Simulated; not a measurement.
# V_Mg in MgS (F-43m), charge −2, part 2 of 2

Wanted: the geometry of V_Mg at charge −2 in MgS (F-43m), and the states that it brings. We take a cell of 54 host atoms with 1 Mg taken out.

Plane-wave PAW DFT, r2SCAN; relaxation and single points of a defect supercell at fixed charge in a uniform background.

So far: The structure; Relaxation, r2SCAN.

### 3. Single point

Level of this step: plane-wave PAW DFT, r2SCAN; single point of a charged defect supercell on the structure relaxed with r2SCAN; PAW set soft_1.

Defect states can disperse in a cell of this size, so the energy is taken again at a 2×2×2 shifted mesh, on the relaxed structure. This run also reports how far each state near the gap is spread.

The sampling is now a 2×2×2 shifted mesh.

qm2.point/input.yaml

```yaml
crystal:
  checkpoint: "../qm2.relax.run"
  host: checkpoint
total_charge: -2
basis:
  ecutwfc: 500
  xc_grid: 2
hamiltonian:
  xc: r2scan
  pseudopotentials: { kind: paw, paw: { folder: soft_1 } }
kpoints:
  mp_grid: { grid: [2, 2, 2], shift: [0.5, 0.5, 0.5] }
scf:
  occupations: { method: fermi_dirac, width: 0.01 }
  max_iter: 60
output:
  forces: true
  eigenvalues: true
  charged_corrections:
    epsilon: 4.14
    static_epsilon: 6.73
    defect_position: [0.333333, 0.666667, 0.666667]
  eigenstates: { localisation: true }
  populations: true
checkpoint:
  read: "../qm2.relax.run"
  write: "../qm2.point.run"
  compress: false
  write_wavefunctions: false
  write_every: 100000
```

Started as:

```
dft run input.yaml --threads 4 --pin off --max-ram 15073MiB --backend cpu --events-out ev --progress --plain --runs-dir out
```

Numbers of over 12 decimals in the logs are rounded to 6 here.

Output:

```text
[...]
crystal.checkpoint: the structure is that of <dir>, a `relax` run, at its step 4: its result, under r2scan at a charge of -2 e; 53 atoms read, 0 with a starting moment; crystal.structure_sha256 for this input is
[...]
Crystal: 53 atoms, lattice volume = 1226.153 Å³
Basis set: ecut = 500 eV, 30923 PW (Γ), exchange–correlation on 180×180×180 points (8 copies of the dense FFT grid, shifted against one another)
Bands: 265, of which v1, the nominal top of the filled ones, is band 212 counted from 1 (211 counted from 0)
Symmetry: 1 space group operations
[...]
k-points: 4 of 8 (time reversal used)
[...]
SCF iter   6: F=-74618.795028 eV  HF=-74618.795028 eV  |F-HF|=2.62e-10  |Δ(HF+E_count)|=   8.23e-8  Δρ=1.03e-6  dr2=1.36e-8  dr2_τ=1.34e-9  ethr=2.36e-11  ⟨swp⟩=16.5  Hψ=5997  notcnv=0
SCF 1 converged in 6 iterations: F = -74618.795028 eV  dr2 = 1.36e-8
[...]
SCF converged after 6 iterations
Free energy (F): -74618.795028 eV
[...]
Internal energy: -74618.795028 eV  (E = F + TS)
E sigma→0 (E₀):  -74618.795028 eV
Fermi energy:    5.331237 eV
[...]
--- Forces (eV/Å), atoms counted from 1 ---
  atom   1  Mg     0.00685330     0.00224112     0.00069537
  atom   2  S     -0.00965419    -0.00714522    -0.00641432
  [... 15 atoms left out ...]
  atom  18  S     -0.03803925     0.01868444     0.03171439
  [... 2 atoms left out ...]
  atom  21  Mg     0.00156378    -0.00321002     0.00681425
  [... 1 atom left out ...]
  atom  23  Mg     0.00688833     0.00191563     0.00764886
  [... 1 atom left out ...]
  atom  25  Mg    -0.00141431     0.01083127    -0.00488454
  [... 4 atoms left out ...]
  atom  30  S      0.01583893    -0.03707534     0.02119453
  atom  31  Mg     0.01044222     0.01071324     0.00062873
  [... 2 atoms left out ...]
  atom  34  S      0.03204639     0.01788585    -0.03539156
  atom  35  S     -0.01452946    -0.02242257    -0.01473057
  [... 10 atoms left out ...]
  atom  46  Mg    -0.00406327     0.00898013     0.00599224
  [... 5 atoms left out ...]
  atom  52  Mg     0.00586369     0.01537330     0.01271730
  [... 1 atom left out ...]
  max |Σ_I F_I| component: 8.64e-3 eV/Å
--- Charged-cell corrections in eV (Makov–Payne, q = -2.000 e, ε = 4.140 of the electrons, 6.730 with the ions) ---
[...]
E_corr1          = +1.877181  (monopole, q²α_M/2εL)
  F Makov-Payne    = n/a  (the rows are of the electrons' constant alone; dft place-levels tells what screens the charge)
[...]
--- Band table (eV) ---
[...]
[... further k-points left out ...]
--- Löwdin populations: 53 sites ---
  site symbol       q [e]
     0     Mg      8.5724
     1      S      7.3309
  [... 15 atoms left out ...]
    17      S      7.3178
  [... 2 atoms left out ...]
    20     Mg      8.5730
  [... 1 atom left out ...]
    22     Mg      8.5733
  [... 1 atom left out ...]
    24     Mg      8.5730
  [... 4 atoms left out ...]
    29      S      7.3168
    30     Mg      8.5732
  [... 2 atoms left out ...]
    33      S      7.3176
    34      S      7.3152
  [... 10 atoms left out ...]
    45     Mg      8.5730
  [... 5 atoms left out ...]
    51     Mg      8.5732
  [... 1 atom left out ...]
  spilling = 0.007642 (of n_electrons = 424.000000)
```

Run time: 2 min. Hardware: 4 threads of Arm Neoverse V2, shared host; peak memory 7.1 GiB.

Under r2SCAN at a 2×2×2 shifted mesh the largest force component on this structure is 0.04 eV/Å.

States next to the filling edge at the first k-point, on the run's own zero (eigenstates.tsv). The participation number counts the atoms that a state is spread over, of 53; bands count from 0.

```tsv
spin	band	energy (eV)	occupation	participation	largest share on	share
both	206	2.607	2.00	9.1	S34	0.19
both	207	2.616	2.00	5.9	S35	0.38
both	208	2.616	2.00	5.9	S35	0.38
both	209	3.457	2.00	2.7	S35	0.59
both	210	3.590	2.00	3.5	S30	0.46
both	211	3.592	2.00	3.4	S18	0.46
both	212	7.064	0.00	50.7	Mg3	0.03
both	213	7.529	0.00	47.5	Mg42	0.03
both	214	7.530	0.00	47.5	Mg44	0.03
both	215	7.532	0.00	45.5	Mg19	0.03
both	216	7.943	0.00	43.5	Mg40	0.04
```

Under r2SCAN at the first k-point of a 2×2×2 shifted mesh, the highest filled state is spread over 3 of 53 atoms, and the lowest empty one, 3.47 eV above it, is spread over 51 of 53 atoms.

Löwdin populations of the atoms near the centre, and their excess over far atoms of the same element, which can also hold differences between inequivalent host sites (the log counts sites from 0):

```tsv
atom	distance from the centre (Å)	electrons	excess
S35	2.45	7.315	-0.015
S30	2.47	7.317	-0.013
S34	2.48	7.318	-0.012
S18	2.48	7.318	-0.012
Mg52	3.92	8.573	0.001
Mg31	3.93	8.573	0.001
Mg23	3.93	8.573	0.001
Mg46	3.93	8.573	0.001
```

From the caveats of place-levels on the r2SCAN run of this state at a 2×2×2 shifted mesh, each cut to its opening words:

- charge −2: it parts from the run that its charge is read beside by 2 carriers, of which the mean alone is read, by its potential at epsilon 4.14, taken for that of held [...]
- charge −2: its alignment with the host at atomic sites is doubtful: the mean over the far sites moves by +0.1540 eV from their farther parts to their nearer, more than [...]

### 4. Results

```
charge                                                                 : −2
total moment                                                           : none, the run has no spin polarisation
energy gained in the first finished relaxation of this state as set up : 0.97 eV, from the randomly displaced start
largest displacement from the ideal sites                              : 0.09 Å
atoms nearest to the centre                                            : S 2.45, S 2.47, S 2.48, S 2.48, Mg 3.92, Mg 3.93, Mg 3.93, Mg 3.93, Mg 3.94, Mg 3.94, Mg 3.94, Mg 3.94, Mg 3.94, Mg 3.94 Å
correction by place-levels, image charge and alignment (r2SCAN)        : 1.49 eV
highest filled state at the first k-point                              : spread over 3 of 53 atoms
lowest empty state at the first k-point                                : 3.47 eV above it, spread over 51 of 53 atoms
```

**Reading.** At charge −2 the cell relaxes by 0.97 eV from its start (a figure that depends in part on that start) in its first finished relaxation; after the last one (r2SCAN) atoms stand up to 0.09 Å from the ideal sites; at the first k-point the highest filled state is spread over 3 of 53 atoms and the lowest empty one lies 3.47 eV above it. place-levels (r2SCAN) holds charge −2 at 0 μB, and puts (−1/−2) at 1.68 eV above the valence top, with a gap of 4.14 eV. The energy fell by 0.974 eV from the randomly displaced start; against the sites as typed, Mg52 ends farthest off, by 0.09 Å, once the mean shift is taken out. Against a neutral run at the same places, place-levels reads the difference in charge as narrow (1.65 Å where it is widest against the cell, wide from 1.70 Å); the carrier so read can be that of either run. Limits: r2SCAN makes the gap too small and tends to spread out bound carriers.

[Logs are printed without paths, hosts, clocks, repeated set-up lines and the standing remarks that a program may print on its own settings, such as how far it seeks lower states.]

[Hosts, paths, dates, database ids (printed as entryN), source tags and the programs' standing remarks are cut or masked in the printed files.]

[A defect's name tells the site on which it was built; relaxed atoms can leave that site.]

[For some hosts the program warned that the k-mesh of the response run may be too coarse for force constants and the static dielectric constant; such warnings are not shown here.]
